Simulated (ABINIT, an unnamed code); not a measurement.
SrCl2 (Fm-3m), treated twice.

Symmetry: Fm-3m, No. 225, cubic system. Conventional cell: a = 6.977 Å, b = 6.977 Å, c = 6.977 Å, α = 90.00°, β = 90.00°, γ = 90.00°. Nearest to Sr lie 8 Cl at 3.02 Å. Cl has 4 Sr at 3.02 Å nearest. Farther neighbours and most contacts between anions are not listed.

```cif
data_structure
_symmetry_space_group_name_H-M 'P 1'
_symmetry_Int_Tables_number 1
_cell_length_a 4.9333
_cell_length_b 4.9333
_cell_length_c 4.9333
_cell_angle_alpha 60.000
_cell_angle_beta 60.000
_cell_angle_gamma 60.000
_cell_volume 84.90
loop_
_atom_site_label
_atom_site_type_symbol
_atom_site_fract_x
_atom_site_fract_y
_atom_site_fract_z
_atom_site_occupancy
Sr1 Sr 0.00000 0.00000 0.00000 1
Cl2 Cl 0.25000 0.25000 0.25000 1
Cl3 Cl 0.75000 0.75000 0.75000 1
```

The cell and positions come from the Crystallography Open Database and are kept as given unless a step says otherwise.

The first (ABINIT, G0W0 on PBE, norm-conserving files, 2×2×2 mesh, 68 bands, screening to 114.3 eV, Godby-Needs plasmon pole) moved the gap on the mesh from 5.34 eV to 7.26 eV.

Question: What gap does the second give (ABINIT, G0W0 on PBE, norm-conserving files, 2×2×2 mesh, 68 bands, screening to 114.3 eV, Engel-Farid plasmon pole)?

7.32 eV, that is +0.06 eV from the first. These two treatments agree here; that need not hold for other pole counts or grids.

In the G0W0 run levels were corrected at 2 k points alone, so a gap called «on the mesh» is the least over those, and an edge elsewhere would be missed.

The 2×2×2 mesh is coarse for this cell, which bears on the long-range parts of exchange and screening.

Wall times in the study that this comes from, which may hold more runs than are used here (ABINIT, PBE, SrCl2, 3 atoms, cutoff 28 Ha), all on 1 thread of Intel Xeon Platinum 8559C (Emerald Rapids), shared host:

| run | k-mesh | bands | screening cutoff | frequencies | runs | wall time |
| --- | --- | --- | --- | --- | --- | --- |
| SCF | 6×6×6 | – | – | – | 1 | 33 s |
| states at fixed density | 2×2×2 | 163 | – | – | 1 | 62 s |
| screening | 2×2×2 | 68 | 4.2 Ha | plasmon pole | 1 | 7.7 s |
| G0W0 self-energy | 2×2×2 | 68 | 4.2 Ha | plasmon pole | 2 | 5.5 to 9.6 s each |

Each time is that of one step. Some steps read the files of earlier runs, which need not all be listed here.

[Paths, hosts, dates, memory and timing lines, banners, echoed tables and standing remarks are left out of the program output.]

[Logs are printed without paths, hosts, clocks, repeated set-up lines and the standing remarks that a program may print on its own settings, such as how far it seeks lower states.]

[Runs of the session that timed out or met a known fault of the program may be left out.]

[Hosts, paths, dates, database ids (printed as entryN), source tags and the programs' standing remarks are cut or masked in the printed files.]

[G0W0 gaps are taken among the corrected bands and points alone; a level outside them can change the order at an edge.]

[Where the unnamed code stands beside ABINIT at settings called matched, ABINIT's density can come from a denser mesh and the files from another edition; pairs whose starting gaps differed by over 0.03 eV were left out, so agreement reads better than it is.]
